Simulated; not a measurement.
# LiHO: complex band structure, part 2 of 2

How good a tunnel barrier is LiHO, and along which direction does it leak most?

PBE DFT, plane waves, PAW files (the session's first sound run).

So far, gap on the k-mesh (eV): step 2 (band edges) 4.08.

## Step 6: Decay over the two-dimensional zone, plane (001), k-mesh 5×9×9

Level of this step: PBE DFT, plane waves, PAW files; complex bands by layer matching along the plane's normal.

The listed points could miss the slowest state, so one energy near mid-gap is solved on a mesh of 12×14.

Input file input.yaml:

```yaml
crystal:
  lattice:
    - [4.556129, 0.0, 0.0]
    - [0.0, 5.045616, 0.0]
    - [0.0, 2.522808, 2.513497]
  atoms:
    - { symbol: Li, position: [0.5, 0.539927, 0.920146] }
    - { symbol: Li, position: [0.5, 0.039927, 0.920146] }
    - { symbol: H, position: [0.896939, 0.579558, 0.340884] }
    - { symbol: H, position: [0.103061, 0.079558, 0.340884] }
    - { symbol: O, position: [0.689839, 0.541658, 0.416684] }
    - { symbol: O, position: [0.310161, 0.041658, 0.416684] }
kpoints:
  mp_grid: { grid: [5, 9, 9] }
scf:
  occupations: { method: fixed }
hamiltonian:
  xc: pbe
output:
  eigenvalues: true
  transmission: { leads: [[0, 0]], kmesh: [12, 14], e_range: [2.04, 2.05], de: 0.05 }
```

The run is started by

```console
> dft run input.yaml --threads 2 --pin off --max-ram 4096MiB --backend cpu --events-out ev --progress --plain --runs-dir out
```

Numbers of over 12 decimals in the logs are rounded to 6 here.

The log of the run:

```text
[...]
Crystal: 6 atoms, lattice volume = 57.781 Å³
Basis set: ecut = 420 eV, 1155 PW (Γ)
Bands: 16, of which v1, the nominal top of the filled ones, is band 10 counted from 1 (9 counted from 0)
Symmetry: 4 space group operations
[...]
k-points: 75 of 405 (time reversal used)
[...]
SCF iter   1: F=—  HF=-1580.368326 eV  |F-HF|=—  |Δ(HF+E_count)|=         —  Δρ=1.18e-3  dr2=4.03e-4  ethr=1.77e-3  ⟨swp⟩=4.0  Hψ=5199  notcnv=0  defer=279
[...]
SCF iter   6: F=-1580.367773 eV  HF=-1580.367773 eV  |F-HF|=2.25e-10  |Δ(HF+E_count)|=   2.50e-8  Δρ=1.06e-6  dr2=2.90e-10  ethr=7.54e-11  ⟨swp⟩=6.4  Hψ=5641  notcnv=0
SCF 1 converged in 6 iterations: F = -1580.367773 eV  dr2 = 2.90e-10
[...]
transmission: 32 of 224 steps passed
transmission: 48 of 224 steps passed
[...]
transmission: 224 of 224 steps passed
SCF converged after 6 iterations
Free energy (F): -1580.367773 eV
[...]
Internal energy: -1580.367773 eV  (E = F + TS)
E sigma→0 (E₀):  -1580.367773 eV
Fermi energy:    -0.353688 eV
[...]
--- Band table (eV; the first three rows and the last of 75) ---
  k-point 0: bands = [... 6 lower, -1.6361, -1.5790, -0.3746, -0.3537, 3.7291, 6.5252, 12.7575, 13.3011, ... 2 higher]
  k-point 1: bands = [... 6 lower, -1.6587, -1.5176, -0.6378, -0.4054, 4.1288, 6.8683, 12.0226, 12.5157, ... 2 higher]
  k-point 2: bands = [... 6 lower, -1.7183, -1.3412, -1.1431, -0.5365, 4.9782, 7.4677, 11.0743, 11.4224, ... 2 higher]
  k-point 74: bands = [... 6 lower, -1.5546, -1.1611, -1.1090, -0.8583, 6.3431, 8.7255, 9.5816, 10.6061, ... 2 higher]
--- Transmission ---
  basis      : 207 plane waves across, 4 finite elements along
  points     : 56, standing for a mesh of 12 x 14
[...]
crystal 0  : Li2H2O2, at the sites [0, 0], period 2.5135 Å: whole cells are its period
[...]
channels       : 0.000000e0 a spin
[...]
slowest decay  : 0.4345 /Å at (0.0000, 0.0000)
```

It took 74 s on 2 threads of Arm Neoverse N1, shared host; peak memory 0.49 GiB; 2.4 min of CPU time.

This step gave:

| Property | Result |
| --- | --- |
| least decay constant on the mesh | 0.4345 Å⁻¹ |

Slowest decay constant (1/Å; 0 where a channel is open) over k1 and k2. At 2.0400 eV from the Fermi level.

Values, 14 rows by 12 columns:
```
0.958 0.934 0.903 0.803 0.651 0.593 0.575 0.593 0.651 0.803 0.903 0.934
0.940 0.911 0.873 0.750 0.622 0.567 0.550 0.567 0.622 0.750 0.873 0.911
0.930 0.902 0.858 0.690 0.587 0.536 0.521 0.536 0.587 0.690 0.858 0.902
0.927 0.909 0.821 0.638 0.551 0.504 0.489 0.504 0.551 0.638 0.821 0.909
0.928 0.843 0.716 0.599 0.520 0.476 0.461 0.476 0.520 0.599 0.716 0.843
0.798 0.766 0.676 0.575 0.500 0.456 0.442 0.456 0.500 0.575 0.676 0.766
0.777 0.748 0.664 0.566 0.493 0.449 0.434 0.449 0.493 0.566 0.664 0.748
0.798 0.766 0.676 0.575 0.500 0.456 0.442 0.456 0.500 0.575 0.676 0.766
0.928 0.843 0.716 0.599 0.520 0.476 0.461 0.476 0.520 0.599 0.716 0.843
0.927 0.909 0.821 0.638 0.551 0.504 0.489 0.504 0.551 0.638 0.821 0.909
0.930 0.902 0.858 0.690 0.587 0.536 0.521 0.536 0.587 0.690 0.858 0.902
0.940 0.911 0.873 0.750 0.622 0.567 0.550 0.567 0.622 0.750 0.873 0.911
0.958 0.934 0.903 0.803 0.651 0.593 0.575 0.593 0.651 0.803 0.903 0.934
0.983 0.969 0.947 0.825 0.672 0.611 0.592 0.611 0.672 0.825 0.947 0.969
```
Columns: k1 (b1) from -0.5 to 0.417; rows upwards: k2 (b2) from -0.5 to 0.429.

The least value on the mesh is 0.434 Å⁻¹ at +2.04 eV. At that energy the listed points give about 0.434 Å⁻¹ by interpolation, so the mesh holds no clearly slower state.

## Step 7: Band edges at another level

The geometry of step 2 again, with the functional changed.

Total energies of two functionals don't compare.

This step: LDA DFT, plane waves, PAW files.

The edges again with LDA, at the same atoms.

Input file input.yaml:

```yaml
crystal:
  lattice:
    - [4.556129, 0.0, 0.0]
    - [0.0, 2.522808, 2.513497]
    - [0.0, -2.522808, 2.513497]
  atoms:
    - { symbol: Li, position: [0.5, 0.460073, 0.460073] }
    - { symbol: Li, position: [0.5, 0.960073, 0.960073] }
    - { symbol: H, position: [0.103061, 0.420442, 0.920442] }
    - { symbol: H, position: [0.896939, 0.920442, 0.420442] }
    - { symbol: O, position: [0.310161, 0.458342, 0.958342] }
    - { symbol: O, position: [0.689839, 0.958342, 0.458342] }
kpoints:
  mp_grid: { grid: [5, 6, 6] }
  band_path: { path: [VBM, CBM], npoints: 30 }
scf:
  occupations: { method: fixed }
hamiltonian:
  xc: lda
output:
  eigenvalues: true
```

The log of the run:

```text
[...]
Crystal: 6 atoms, lattice volume = 57.781 Å³
Basis set: ecut = 420 eV, 1155 PW (Γ)
Bands: 16, of which v1, the nominal top of the filled ones, is band 10 counted from 1 (9 counted from 0)
Symmetry: 4 space group operations
[...]
k-points: 39 of 180 (time reversal used)
[...]
SCF iter   1: F=—  HF=-1549.439032 eV  |F-HF|=—  |Δ(HF+E_count)|=         —  Δρ=1.17e-2  dr2=6.41e-2  ethr=1.77e-3  ⟨swp⟩=4.5  Hψ=2501  notcnv=0  defer=146
[...]
SCF iter   7: F=-1549.410214 eV  HF=-1549.410214 eV  |F-HF|=2.31e-9  |Δ(HF+E_count)|=   1.11e-7  Δρ=2.73e-6  dr2=3.10e-9  ethr=5.00e-10  ⟨swp⟩=7.6  Hψ=2464  notcnv=0
SCF 1 converged in 7 iterations: F = -1549.410214 eV  dr2 = 3.10e-9
[...]
NSCF: frozen V_eff on 52 k-points
[...]
SCF converged after 7 iterations
Free energy (F): -1549.410214 eV
[...]
Internal energy: -1549.410214 eV  (E = F + TS)
E sigma→0 (E₀):  -1549.410214 eV
Fermi energy:    -0.690857 eV
[...]
--- Band table (eV; the first three rows and the last of 39) ---
  k-point 0: bands = [... 6 lower, -2.0197, -1.9592, -0.7131, -0.6909, 3.1071, 5.8485, 12.0474, 12.7314, ... 2 higher]
  k-point 1: bands = [... 6 lower, -2.0523, -1.8672, -1.0158, -0.7629, 3.5765, 6.2456, 10.7959, 12.6821, ... 2 higher]
  k-point 2: bands = [... 6 lower, -2.0942, -1.6107, -1.5861, -0.9576, 4.6845, 6.8867, 9.3416, 11.6107, ... 2 higher]
  k-point 38: bands = [... 6 lower, -1.9168, -1.9000, -1.5259, -1.5223, 7.5322, 7.5751, 8.7770, 8.9619, ... 2 higher]
```

Elapsed: 20 s, on 2 threads; peak memory 0.31 GiB.

Numbers from this step:

```yaml
free_energy: -1549.4102 eV
fermi_energy: -0.6909 eV
gap_on_the_k_mesh: 3.798 eV
gap_on_path: 3.798 eV, by band count; negative where bands overlap
direct_gap_on_path: 3.798 eV
```

Levels at VBM (eV): -4.70, -3.58, -1.33, -1.27, -0.02, 0.00, 3.80, 6.54.

The searched edges give 3.80 eV, as on the mesh.

Between step 2 and this run (LDA) the value for the gap on the k-mesh moves from 4.08 eV to 3.80 eV.

## Step 8: Complex bands at another level

This step: LDA DFT, plane waves, PAW files; complex bands by layer matching along the plane's normal.

The complex bands at that level, over its own gap, at (0, 0) and (0.5, 0).

Input file input.yaml:

```yaml
crystal:
  lattice:
    - [3.5612115037, 0.0, 0.0]
    - [-0.01316772, 3.5611871595, 0.0]
    - [0.0, 0.0, 4.556129]
  atoms:
    - { symbol: Li, position: [0.539927, 0.539927, 0.5] }
    - { symbol: Li, position: [0.039927, 0.039927, 0.5] }
    - { symbol: H, position: [0.579558, 0.079558, 0.103061] }
    - { symbol: H, position: [0.079558, 0.579558, 0.896939] }
    - { symbol: O, position: [0.541658, 0.041658, 0.310161] }
    - { symbol: O, position: [0.041658, 0.541658, 0.689839] }
kpoints:
  mp_grid: { grid: [6, 6, 5] }
scf:
  occupations: { method: fixed }
hamiltonian:
  xc: lda
output:
  eigenvalues: true
  transmission:
    leads: [[0, 0]]
    kpoints: [[0.0, 0.0], [0.5, 0.0]]
    e_range: [-1.0, 4.8]
    de: 0.12
```

The log of the run:

```text
[...]
Crystal: 6 atoms, lattice volume = 57.781 Å³
Basis set: ecut = 420 eV, 1155 PW (Γ)
Bands: 16, of which v1, the nominal top of the filled ones, is band 10 counted from 1 (9 counted from 0)
Symmetry: 4 space group operations
[...]
k-points: 39 of 180 (time reversal used)
[...]
SCF iter   1: F=—  HF=-1549.439326 eV  |F-HF|=—  |Δ(HF+E_count)|=         —  Δρ=1.17e-2  dr2=6.41e-2  ethr=1.77e-3  ⟨swp⟩=4.7  Hψ=2550  notcnv=0  defer=145
[...]
SCF iter   7: F=-1549.410214 eV  HF=-1549.410214 eV  |F-HF|=2.73e-9  |Δ(HF+E_count)|=   1.13e-7  Δρ=2.88e-6  dr2=3.61e-9  ethr=5.00e-10  ⟨swp⟩=7.7  Hψ=2454  notcnv=0
SCF 1 converged in 7 iterations: F = -1549.410214 eV  dr2 = 3.61e-9
[...]
transmission: 6 of 12 steps passed
transmission: 12 of 12 steps passed
SCF converged after 7 iterations
Free energy (F): -1549.410214 eV
[...]
Internal energy: -1549.410214 eV  (E = F + TS)
E sigma→0 (E₀):  -1549.410214 eV
Fermi energy:    -0.690854 eV
[...]
--- Band table (eV; the first three rows and the last of 39) ---
  k-point 0: bands = [... 6 lower, -2.0197, -1.9592, -0.7131, -0.6909, 3.1071, 5.8485, 12.0474, 12.7314, ... 2 higher]
  k-point 1: bands = [... 6 lower, -1.9699, -1.9385, -0.7646, -0.7463, 3.4573, 6.2858, 11.5619, 11.6361, ... 2 higher]
  k-point 2: bands = [... 6 lower, -1.8846, -1.8772, -0.8602, -0.8489, 4.0597, 7.2898, 10.3594, 11.1022, ... 2 higher]
  k-point 38: bands = [... 6 lower, -1.9168, -1.9000, -1.5259, -1.5223, 7.5322, 7.5751, 8.7770, 8.9619, ... 2 higher]
--- Transmission ---
  basis      : 109 plane waves across, 6 finite elements along
  points     : 2, as listed
[...]
crystal 0  : H2O2Li2, at the sites [0, 0], period 4.5561 Å: whole cells are its period
[...]
channels       : 0.000000e0 a spin
[...]
slowest decay  : 0.4959 /Å at (0.0000, 0.0000)
```

It took 17 s on 2 threads; peak memory 0.34 GiB; 18 s of CPU time.

Numbers from this step:

| Item | Value |
| --- | --- |
| level to which the leads are filled | 1.899 eV from the Fermi level |
| decay constant at the filling level, zone centre | 0.4959 Å⁻¹ |
| decay constant at the filling level, slowest listed point | 0.4959 Å⁻¹ |

K parallel (0, 0); values up to 1.5 1/Å, a degenerate pair printed once or twice; energies at which all values exceed this have no row. Im kz of the slowest decaying states against energy, zero at the highest filled level on the SCF mesh:

```tsv
energy (eV)	decay 1 (Å⁻¹)	decay 2 (Å⁻¹)	decay 3 (Å⁻¹)	decay 4 (Å⁻¹)
-1.000	0.340	0.382	0.513	0.888
-0.520	0.403	0.416	0.552	0.876
-0.040	0.551	0.862	-	-
0.440	0.591	0.616	0.844	-
1.040	0.554	0.807	0.840	0.848
1.520	0.524	0.790	0.953	0.971
2.000	0.485	0.762	1.05	1.08
2.480	0.434	0.731	1.15	1.19
2.960	0.363	0.696	1.32	1.33
3.440	0.250	0.656	1.32	1.33
4.040	0.598	1.31	1.32	1.37
4.520	0.544	1.30	1.30	1.34
```

K parallel (0.5, 0); values up to 1.5 1/Å, a degenerate pair printed once or twice; energies at which all values exceed this have no row. Table of Im kz of the slowest decaying states by energy, zero at the highest filled level on the SCF mesh:

```tsv
energy (eV)	decay 1 (Å⁻¹)	decay 2 (Å⁻¹)	decay 3 (Å⁻¹)	decay 4 (Å⁻¹)
-1.000	0.967	-	-	-
-0.520	0.183	0.183	0.664	1.50
-0.040	0.603	0.603	0.990	1.42
0.440	0.721	0.721	1.09	1.33
1.040	0.826	1.16	1.23	-
1.520	0.889	1.14	1.18	-
2.000	0.933	1.06	1.20	-
2.480	0.961	0.993	1.20	-
2.960	0.929	0.973	1.20	1.20
3.440	0.868	0.972	1.19	-
4.040	0.793	0.793	0.957	1.18
4.520	0.732	0.935	1.17	-
```

At the listed wavevectors the last open channel is at -0.04 eV and the next at +3.80 eV on the grid. At +1.88 eV, the grid energy nearest the filling level (the middle of the gap on the SCF mesh), the slowest state at the listed wavevectors decays with κ = 0.496 Å⁻¹, its amplitude falling by e over 2.0 Å; the first such run, plane (100), gave 0.514 Å⁻¹.

## Step 9: A check of the settings

This step: PBE DFT, plane waves, PAW files; complex bands by layer matching along the plane's normal; changed: output.transmission.kpoints = null, output.transmission.kmesh = [8, 8, 1], scf.max_iter = 80.

This run repeats an earlier one, its twin (the complex run, plane (100)), with three settings changed (output.transmission.kpoints, scf.max_iter, output.transmission.kmesh; files written aside). The setting was drawn as a possible misstep, on purpose. Where the input is shown as a difference, that is against the step before, not the twin.

input.yaml, as its differences from that of step 8:

```diff
@@ -16,4 +16,5 @@
   occupations: { method: fixed }
+  max_iter: 80
 hamiltonian:
-  xc: lda
+  xc: pbe
 output:
@@ -22,4 +23,4 @@
     leads: [[0, 0]]
-    kpoints: [[0.0, 0.0], [0.5, 0.0]]
-    e_range: [-1.0, 4.8]
+    e_range: [-1.0, 5.08]
     de: 0.12
+    kmesh: [8, 8, 1]
```

The log of the run:

```text
Error: YAML parse error: error: line 26 column 5: invalid length 3, expected a tuple of size 2
  --> <input>:26:5
   |
24 |     e_range: [-1.0, 5.08]
25 |     de: 0.12
26 |     kmesh: [8, 8, 1]
   |     ^ invalid length 3, expected a tuple of size 2
```

The job ended after 0.03 s (2 threads; peak memory 0.04 GiB).

The program refused the input before any cycle.

The program's message: “Error: YAML parse error: error: line 26 column 5: invalid length 3, expected a tuple of size 2”

The change that led to it: output.transmission.kpoints = null and output.transmission.kmesh = [8, 8, 1].

## Step 10: What came out

```yaml
band_gap: 4.08 eV
least_decay_constant_at_mid_gap_normal_to_100: 0.514 Å⁻¹
least_decay_constant_at_mid_gap_normal_to_001: 0.435 Å⁻¹
least_decay_constant_on_a_mesh_normal_to_100: 0.510 Å⁻¹
least_decay_constant_on_a_mesh_normal_to_001: 0.434 Å⁻¹
least_decay_constant_lda: 0.496 Å⁻¹
```

In words: With PBE, the slowest decay at the wavevectors tried is κ = 0.435 Å⁻¹, normal to (001). Through such a film the transmission near mid-gap falls as exp(−2κd), a factor of ten every 2.6 Å. The decay depends on direction: 1.2 times faster normal to (100). A free electron under a barrier of half the gap would need a mass of 0.35 mₑ to decay at this rate. With LDA the gap goes from 4.08 to 3.80 eV and the decay constant, over the first 2 listed wavevectors, from 0.514 to 0.496 Å⁻¹. A semilocal functional narrows gaps, so real decay constants are likely larger.

[Logs are printed without paths, hosts, clocks, repeated set-up lines and the standing remarks that a program may print on its own settings, such as how far it seeks lower states.]

[Hosts, paths, dates, database ids (printed as entryN), source tags and the programs' standing remarks are cut or masked in the printed files.]
